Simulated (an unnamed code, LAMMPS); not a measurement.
## How settings change the result for aqueous Zn2+ and SO4 2-, 2.2 mol of salt per kg of water at 330 K (165 atoms)

One fixed geometry of aqueous Zn2+ and SO4 2-, 2.2 mol of salt per kg of water at 330 K (165 atoms) is solved on a ladder of settings. A setting counts as converged where the r.m.s. difference of forces stays under 1 % of the r.m.s. force.

Calculated with the unnamed code; Kohn-Sham DFT, PBE+D4, PAW (set soft_2), plane waves.

## 1. The starting structure

The cell holds 165 atoms: 59 O, 2 S, 102 H and 2 Zn. Its edges and angles: a = 11.508 Å, b = 11.508 Å, c = 11.508 Å, α = 90.0°, β = 90.0°, γ = 90.0°. 51 H2O, 2 Zn2+, 2 SO4 2- placed at random, at 1.35 g/cm³; overlaps pushed apart, then 10 ps at 420 K with divalent ions of Li, Roberts, Chakravorty and Merz (J. Chem. Theory Comput. 9, 2733 (2013)); MMFF94 bonds, angles, torsions, charges and radii (Halgren, J. Comput. Chem. 17, 490 (1996)) in harmonic and 12-6 forms; SPC/E water (Berendsen, Grigera and Straatsma, J. Phys. Chem. 91, 6269 (1987)). Snapshot after 20 ps at 330 K and fixed volume.

What the set-up can't give: The network of contacts between molecules at the start is that of the classical potential that made the cell, and needn't be the one that DFT or experiment would give. The density was typed from a rule of thumb and may lie off the real one at this temperature. Only the Γ point is sampled in the main run, in a cell whose shortest periodic width is 12 Å.

## 2. How the cell was made

A classical potential makes the cell.

This step: classical MD, divalent ions of Li, Roberts, Chakravorty and Merz (J. Chem. Theory Comput. 9, 2733 (2013)); MMFF94 bonds, angles, torsions, charges and radii (Halgren, J. Comput. Chem. 17, 490 (1996)) in harmonic and 12-6 forms; SPC/E water (Berendsen, Grigera and Straatsma, J. Phys. Chem. 91, 6269 (1987)) (LAMMPS 22 Jul 2025 - Update 4).

File in.lmp:

```
# aqueous Zn2+ and SO4 2-, 2.2 mol of salt per kg of water
units real
atom_style full
boundary p p p
bond_style harmonic
angle_style harmonic
dihedral_style opls
improper_style harmonic
special_bonds lj 0 0 0.5 coul 0 0 0.75
read_data data.lmp
neigh_modify delay 0 every 1 check yes one 4000
comm_modify cutoff 12.0
timestep 0.5
thermo_style custom step time temp pe press density
thermo_modify norm yes
# push overlapping molecules apart
pair_style soft 2.6
pair_coeff * * 0.0
variable a equal ramp(1,60)
fix ad all adapt 1 pair soft a * * v_a
velocity all create 420 784451 mom yes dist gaussian
fix lim all nve/limit 0.03
fix lan all langevin 420 420 50 784452 zero yes
thermo 1000
run 3000 post no
unfix ad
pair_style lj/cut/coul/long 9.0
pair_modify mix arithmetic tail yes
pair_coeff 1 1 0.0763 3.0960   # O
pair_coeff 2 2 0.2681 3.4180   # S
pair_coeff 3 3 0.1553 3.1660   # O
pair_coeff 4 4 0.0000 1.0000   # H
pair_coeff 5 5 0.0035 2.2736   # Zn
kspace_style pppm 1.0e-4
# [... 18 lines left out ...]
compute msd all msd com yes
thermo 5000
fix md all nvt temp 330 330 100
run 20000 post no
print "== T330: mean square displacement over the hold $(c_msd[4]:%.2f) A^2"
unfix md
uncompute msd
write_dump all custom T330.dump id type xs ys zs modify sort id
```

The run is started by

```console
$ lmp -in in.lmp -log none -nocite
```

Numbers of over 12 decimals in the logs are rounded to 6 here.

Log:

```text
LAMMPS (22 Jul 2025 - Update 4)
Reading data file ...
  orthogonal box = (0 0 0) to (11.50753 11.50753 11.50753)
  165 atoms
  orthogonal box = (0 0 0) to (11.50753 11.50753 11.50753)
  110 bonds
  63 angles
   Step          Time           Temp          PotEng         Press         Density
         0   0              420            0.62767782     4592.9115      1.3529986
      1000   500            434.73132      1.5460959      57528.02       1.3529986
      2000   1000           396.82312      1.4671451      61076.971      1.3529986
      3000   1500           388.13324      1.3446969      85007.401      1.3529986
PPPM initialization ...
  G vector (1/distance) = 0.31069373
  grid = 8 8 8
  estimated relative force accuracy = 5.6357308e-05
   Step          Time           Temp          PotEng         Press         Density
      3000   1500           388.13324     -3.6731361      59135.262      1.3529986
[... 13 lines left out ...]
      2000   1000           436.86458     -12.030946      13118.274      1.3529986
   Step          Time           Temp          PotEng         Press         Density
      2000   1000           634.03355     -12.55059      -6026.3375      1.3529986
[... 5 lines left out ...]
   Step          Time           Temp          PotEng         Press         Density
[... 4 lines left out ...]
   Step          Time           Temp          PotEng         Press         Density
[... 2 lines left out ...]
     25000   24000          324.95413     -12.655304      3910.8081      1.3529986
     30000   29000          358.78477     -12.611425     -5935.2742      1.3529986
     35000   34000          413.64189     -12.78502      -2272.4503      1.3529986
     37000   36000          382.94901     -12.708369      3032.035       1.3529986
== T330: mean square displacement over the hold 14.89 A^2
```

The input also reads data.lmp (atoms, bonds and types; not printed here).

## 3. Plane-wave single point

This run is the reference for what follows, at a cutoff of 420 eV.

File input.yaml:

```yaml
crystal:
  lattice:
    - [11.50753, 0.0, 0.0]
    - [0.0, 11.50753, 0.0]
    - [0.0, 0.0, 11.50753]
  atoms:
    - { symbol: O, position: [0.50274, 0.74717, 0.64209] }
    - { symbol: S, position: [0.54781, 0.6411, 0.6132] }
    - { symbol: O, position: [0.47602, 0.55115, 0.65683] }
    - { symbol: O, position: [0.65934, 0.62571, 0.66857] }
    - { symbol: O, position: [0.56579, 0.64102, 0.48928] }
    - { symbol: O, position: [0.14713, 0.4534, 0.95233] }
    - { symbol: S, position: [0.11579, 0.47634, 0.06932] }
    - { symbol: O, position: [0.19773, 0.41911, 0.14199] }
    - { symbol: O, position: [0.99461, 0.45714, 0.10032] }
    - { symbol: O, position: [0.11025, 0.59963, 0.08969] }
    - { symbol: O, position: [0.23362, 0.19944, 0.09678] }
    - { symbol: H, position: [0.24339, 0.14741, 0.16569] }
    - { symbol: H, position: [0.22876, 0.28205, 0.12332] }
    - { symbol: O, position: [0.68764, 0.80445, 0.4174] }
    - { symbol: H, position: [0.653, 0.73835, 0.46193] }
    - { symbol: H, position: [0.63556, 0.87377, 0.42326] }
    - { symbol: O, position: [0.91714, 0.87465, 0.937] }
    - { symbol: H, position: [0.8968, 0.95383, 0.96648] }
    - { symbol: H, position: [0.87234, 0.85841, 0.86433] }
    - { symbol: O, position: [0.47867, 0.02768, 0.40267] }
    - { symbol: H, position: [0.5157, 0.01245, 0.4798] }
    - { symbol: H, position: [0.53842, 0.05804, 0.34736] }
    - { symbol: O, position: [0.6581, 0.5943, 0.88893] }
    - { symbol: H, position: [0.65599, 0.62715, 0.8085] }
    - { symbol: H, position: [0.7407, 0.58284, 0.91338] }
    - { symbol: O, position: [0.20715, 0.66618, 0.36397] }
    - { symbol: H, position: [0.26499, 0.7169, 0.40439] }
    - { symbol: H, position: [0.23395, 0.6507, 0.28277] }
    - { symbol: O, position: [0.00497, 0.38943, 0.4717] }
    - { symbol: H, position: [0.94122, 0.43253, 0.51207] }
    - { symbol: H, position: [0.01605, 0.31199, 0.50954] }
    - { symbol: O, position: [0.30681, 0.59332, 0.81985] }
    [... 127 atom lines left out ...]
    - { symbol: H, position: [0.06054, 0.5023, 0.85274] }
    - { symbol: O, position: [0.63064, 0.88344, 0.87703] }
    - { symbol: H, position: [0.69409, 0.86344, 0.82113] }
    - { symbol: H, position: [0.56216, 0.83188, 0.86278] }
    - { symbol: Zn, position: [0.95909, 0.60237, 0.14967] }
    - { symbol: Zn, position: [0.37705, 0.46452, 0.72755] }
kpoints:
  mp_grid: { grid: [1, 1, 1] }
hamiltonian:
  xc: pbe
  dispersion: d4
scf:
  occupations: { method: fermi_dirac, width: 0.05 }
output:
  forces: true
  stress: true
  populations: true
  dos:
    method: { smearing: { sigma: 0.1 } }
    de: 0.1
    projected: { site_lists: { H: [H], O: [O], S: [S], Zn: [Zn] } }
  eigenvalues: true
  write_density: true
  write_potential: true
  volumetric_format: npy
```

The run is started by

```console
$ dft run input.yaml --threads 4 --pin off --max-ram 8192MiB --backend cpu --events-out ev --progress --plain --runs-dir out
```

Log:

```text
Engine: dft, aarch64-unknown-linux-gnu
Pseudopotentials: kind: paw
Pseudopotential: O, paw, valence charge 6, recommended cutoff 420 eV (normal), O.paw
Pseudopotential: S, paw, valence charge 6, recommended cutoff 420 eV (normal), S.paw
Pseudopotential: H, paw, valence charge 1, recommended cutoff 420 eV (normal), H.paw
Pseudopotential: Zn, paw, valence charge 12, recommended cutoff 420 eV (normal), Zn.paw
[... 5 lines on functional and potentials left out ...]
Crystal: 165 atoms, lattice volume = 1523.864 Å³
Basis set: ecut = 420 eV, 29711 PW (Γ), exchange–correlation on 160×160×160 points (8 copies of the dense FFT grid, shifted against one another)
Bands: 411, of which v1, the nominal top of the filled ones, is band 246 counted from 1 (245 counted from 0)
Symmetry: 1 space group operations
Space group: P1 (ITA 1), of the structure as read, at distance tolerance 1.2e-4 Å
k-points: 1
[... 9 lines on functional and potentials left out ...]
Initial density: superposition of atomic densities (neutral atoms: chi_scale 0, normalization atom), corrected by the library's trained network
Initial wavefunctions: pseudopotential atomic-orbital guess
Functional: x = pbe(κ = 0.804, μ = 0.219515), c = pbe(β = 0.066725)
SCF iter   1: F=—  HF=-43557.714089 eV  |F-HF|=—  |Δ(HF+E_count)|=         —  Δρ=3.35e-3  dr2=1.70e-1  ethr=1.77e-3  ⟨swp⟩=5.0  Hψ=1731  notcnv=0  defer=137
preconditioner: auto → Resta (q_TF=auto, 2.260 Å⁻¹)  ε∞=2.4  [insulator: Δε(μ)=3.726 eV  Ē_g=17.824 eV  σ=0.050 eV  W_gap=1.00  n_scr=304 (ndim 8)  ℏωp=21.0 eV  f_vac=0.239  D(μ)=0.00/eV (n_scr^D=0)  ε∞_Penn≈2.4]
SCF iter   2: F=—  HF=-43557.612099 eV  |F-HF|=—  |Δ(HF+E_count)|=   1.02e-1  Δρ=1.53e-3  dr2=3.43e-2  ethr=3.46e-5  ⟨swp⟩=2.0  Hψ=722  notcnv=0  defer=158
SCF iter   3: F=—  HF=-43557.596144 eV  |F-HF|=—  |Δ(HF+E_count)|=   1.60e-2  Δρ=6.83e-4  dr2=8.68e-3  ethr=6.97e-6  ⟨swp⟩=2.0  Hψ=503  notcnv=0  defer=158
SCF iter   4: F=—  HF=-43557.594379 eV  |F-HF|=—  |Δ(HF+E_count)|=   1.77e-3  Δρ=2.40e-4  dr2=9.01e-4  ethr=1.76e-6  ⟨swp⟩=2.0  Hψ=495  notcnv=0  defer=158
SCF iter   5: F=—  HF=-43557.594350 eV  |F-HF|=—  |Δ(HF+E_count)|=   2.95e-5  Δρ=1.16e-4  dr2=1.90e-4  ethr=1.83e-7  ⟨swp⟩=3.0  Hψ=477  notcnv=0  defer=158
SCF iter   6: F=—  HF=-43557.594320 eV  |F-HF|=—  |Δ(HF+E_count)|=   2.98e-5  Δρ=4.82e-5  dr2=2.90e-5  ethr=3.86e-8  ⟨swp⟩=3.0  Hψ=448  notcnv=0  defer=158
SCF iter   7: F=—  HF=-43557.594347 eV  |F-HF|=—  |Δ(HF+E_count)|=   2.68e-5  Δρ=1.49e-5  dr2=2.97e-6  ethr=5.90e-9  ⟨swp⟩=2.0  Hψ=656  notcnv=0  defer=158
SCF iter   8: F=—  HF=-43557.594348 eV  |F-HF|=—  |Δ(HF+E_count)|=   1.89e-6  Δρ=8.59e-6  dr2=9.31e-7  ethr=6.04e-10  ⟨swp⟩=2.0  Hψ=499  notcnv=0  defer=158
SCF iter   9: F=-43557.594349 eV  HF=-43557.594348 eV  |F-HF|=2.04e-8  |Δ(HF+E_count)|=   3.86e-9  Δρ=2.08e-6  dr2=6.10e-8  ethr=2.03e-11  ⟨swp⟩=18.0  Hψ=4046  notcnv=0
SCF 1 converged in 9 iterations: F = -43557.594349 eV  dr2 = 6.10e-8
  greatest PAW one-centre occupation: 0.994 electrons in one spin orbital (limit 2), on the Zn atom at site 163 (counted from 0), in its partial waves of l = 2
SCF converged after 9 iterations
Free energy (F): -43557.594349 eV
Harris-Foulkes:  -43557.594348 eV  (|F-HF|=2.04e-8)
Internal energy: -43557.594349 eV  (E = F + TS)
E sigma→0 (E₀):  -43557.594349 eV
Fermi energy:    1.189135 eV
--- Per-component energies (eV) ---
  E_band       = -4246.234834
  E_kinetic    = 12273.745858
  E_local      = -45961.452324  (includes V_loc(G=0)·N_el)
  E_nonlocal   = 4317.926675
  E_hartree    = 17570.907882
  E_xc         = -5702.112911
  E_vxc        = -6968.701129  (∫ρ·V_xc dr)
  E_paw        = -14292.933666  (= ΣΔE_a)
  E_vpaw       = -3049.601893  (= ΣTr[D̂ρ^β])
  E_aug_tail   = 0.029583  (compensation charges beyond the density's cutoff)
  E_ewald      = -11756.837688
  E_disp       = -6.867758  (pairwise vdW)
  E_smearing   = -0.000000  (= −TS)
  E_closure    = 0.000000  (closes the sum)
  Σ components = -43557.594349   (vs F -43557.594349, Δ=0.00e0)
--- Forces (eV/Å), atoms counted from 1 ---
  atom   1  O     -2.69848178     7.70466027     1.27993493
  atom   2  S      2.35758047    -5.37798972    -0.62191549
  atom   3  O      1.22200309     0.54683048    -2.22366973
  atom   4  O      3.42258537     0.33755327     1.04351002
  atom   5  O      0.15879975    -1.46048275    -2.58579912
  atom   6  O      0.18367934    -1.15203061    -3.33205190
  atom   7  S     -0.75319957     1.52976581     0.45898667
  atom   8  O      1.43449154    -1.82236608     2.39940252
  atom   9  O     -1.74556952    -6.47086683    -1.03659486
  atom  10  O      4.97377477     4.19420030    -0.52196124
  atom  11  O     -0.01350601    -0.60780170     0.68813056
  atom  12  H     -0.13887692     0.71367306    -0.58854210
  atom  13  H      0.00083935    -1.18582087    -0.24926904
  atom  14  O     -0.04694868     1.33028790    -0.00892376
[...]
atom 164  Zn    -2.87291617     1.97794391     2.20837528
  atom 165  Zn    -2.24422757    -1.68621631     1.10068059
  max |Σ_I F_I| component: 6.40e-5 eV/Å
--- Stress (GPa, compression-positive) ---
        2.755069      -0.012799      -0.397851
       -0.012799       2.571912       0.050445
       -0.397851       0.050445       1.471408
  P = ⅓ Tr σ = 2.2661 GPa (22.661 kbar)
--- Band table (eV) ---
  k-point 0: bands = ["-26.1690", "-26.1246", "-22.2077", "-21.9562", [... 395 levels ...], "12.2575", "12.2897", "12.3455", "12.3743", "12.4135", "12.4556", "12.4778", "12.5162", "12.5461", "12.5878", "12.6006", "12.6770"]
--- Löwdin populations: 165 sites ---
  site symbol       q [e]
     0      O      6.7424
     1      S      3.3608
     2      O      6.8582
[...]
164     Zn     10.4272
  spilling = 0.011702 (of n_electrons = 492.000000)
```

Run time: 35 s. Hardware: 4 threads of Arm Neoverse V1, shared host; peak memory 2.1 GiB; 2.3 min of CPU time.

Reading the cycles: dr2 is the Hartree energy of the density residual (eV), the measure of convergence; HF is the Harris–Foulkes estimate of the energy, which meets the free energy F at convergence.

The run gave:

```
free energy                                      : -43557.5943 eV
free energy per atom                             : -263.9854 eV/atom
SCF cycles                                       : 9
pressure                                         : 2.266 GPa
r.m.s. force component                           : 0.9621 eV/Å
longest force                                    : 8.263 eV/Å
Fermi energy                                     : 1.189 eV
gap (highest filled to lowest empty level) : 3.74 eV
spilling of the projection                       : 0.0117
```

The r.m.s. force component of 0.96 eV/Å and the pressure of 2.3 GPa set the scale for the differences below.

## 4. Own harder PAW set (930 eV)

The potentials are swapped, which tests an error that a higher cutoff doesn't remove. The valence count goes from 492 to 508 electrons, so the frozen core changes too. Besides, the cutoff goes from 420 to 930 eV.

This step: Kohn-Sham DFT, PBE+D4, PAW (dft set), plane waves (unnamed code).

Edit input.yaml of step 3 so:

```diff
@@ -12,2 +12,3 @@
   dispersion: d4
+  pseudopotentials: { kind: paw, source: dft }
 scf:
@@ -23,4 +24 @@
   eigenvalues: true
-  write_density: true
-  write_potential: true
-  volumetric_format: npy
```

Log:

```text
[...]
Crystal: 165 atoms, lattice volume = 1523.864 Å³
Basis set: ecut = 930 eV, 98049 PW (Γ), exchange–correlation on 256×256×256 points (8 copies of the dense FFT grid, shifted against one another)
Bands: 419, of which v1, the nominal top of the filled ones, is band 254 counted from 1 (253 counted from 0)
Symmetry: 1 space group operations
[...]
k-points: 1
[...]
SCF iter   1: F=—  HF=-51971.882091 eV  |F-HF|=—  |Δ(HF+E_count)|=         —  Δρ=1.42e-1  dr2=2.61e2  ethr=3.10e-3  ⟨swp⟩=6.0  Hψ=2206  notcnv=0  defer=108
[...]
SCF iter  11: F=—  HF=-51886.366103 eV  |F-HF|=—  |Δ(HF+E_count)|=   2.39e-6  Δρ=7.68e-6  dr2=7.50e-7  ethr=1.26e-9  ⟨swp⟩=2.0  Hψ=515  notcnv=0  defer=158
SCF iter  12: F=-51886.366103 eV  HF=-51886.366103 eV  |F-HF|=1.58e-7  |Δ(HF+E_count)|=   4.45e-7  Δρ=2.84e-6  dr2=9.33e-8  ethr=1.97e-11  ⟨swp⟩=18.0  Hψ=3998  notcnv=0
SCF 1 converged in 12 iterations: F = -51886.366103 eV  dr2 = 9.33e-8
[...]
SCF converged after 12 iterations
Free energy (F): -51886.366103 eV
[...]
Internal energy: -51886.366103 eV  (E = F + TS)
E sigma→0 (E₀):  -51886.366103 eV
Fermi energy:    1.225757 eV
[...]
Σ components = -51886.366103   (vs F -51886.366103, Δ=0.00e0)
--- Forces (eV/Å), atoms counted from 1 ---
  atom   1  O     -2.70633381     7.71649162     1.28508087
  atom   2  S      2.36332692    -5.38007959    -0.62248395
  atom   3  O      1.20505370     0.53187971    -2.21329290
  atom   4  O      3.43095848     0.33763047     1.04789330
[...]
atom 165  Zn    -2.23819622    -1.67906535     1.09571030
  max |Σ_I F_I| component: 1.05e-4 eV/Å
--- Stress (GPa, compression-positive) ---
        2.695489      -0.008495      -0.400274
       -0.008495       2.508277       0.050714
       -0.400274       0.050714       1.396892
  P = ⅓ Tr σ = 2.2002 GPa (22.002 kbar)
--- Band table (eV) ---
[...]
--- Löwdin populations: 165 sites ---
  site symbol       q [e]
     0      O      6.7513
     1      S      3.3375
     2      O      6.8639
[...]
164     Zn     18.4349
  spilling = 0.011538 (of n_electrons = 508.000000)
```

It took 2 min on 4 threads; peak memory 6.2 GiB; 7.8 min of CPU time.

Notices of the run: band edge not confirmed under output density.

Keys that differ from the reference: hamiltonian.pseudopotentials.kind = "paw" and hamiltonian.pseudopotentials.source = "dft".

Forces differ from the reference by 12 meV/Å r.m.s., 1.2 % of their size; the pressure by -0.066 GPa and the gap by +0.032 eV. It took 2 min and 12 cycles; the reference's time can't be set against it, since the two runs asked for unlike analyses.

(Part 1 of 3 ends here.)

[Logs are printed without paths, hosts, clocks, repeated set-up lines and the standing remarks that a program may print on its own settings, such as how far it seeks lower states.]

[Hosts, paths, dates, database ids (printed as entryN), source tags and the programs' standing remarks are cut or masked in the printed files.]

[The MMFF94 radii named for the starting cell were scaled by 0.96; in molecules described by MMFF94, hydrogen bound to N, O or S took a small fixed 12-6 site in their place.]
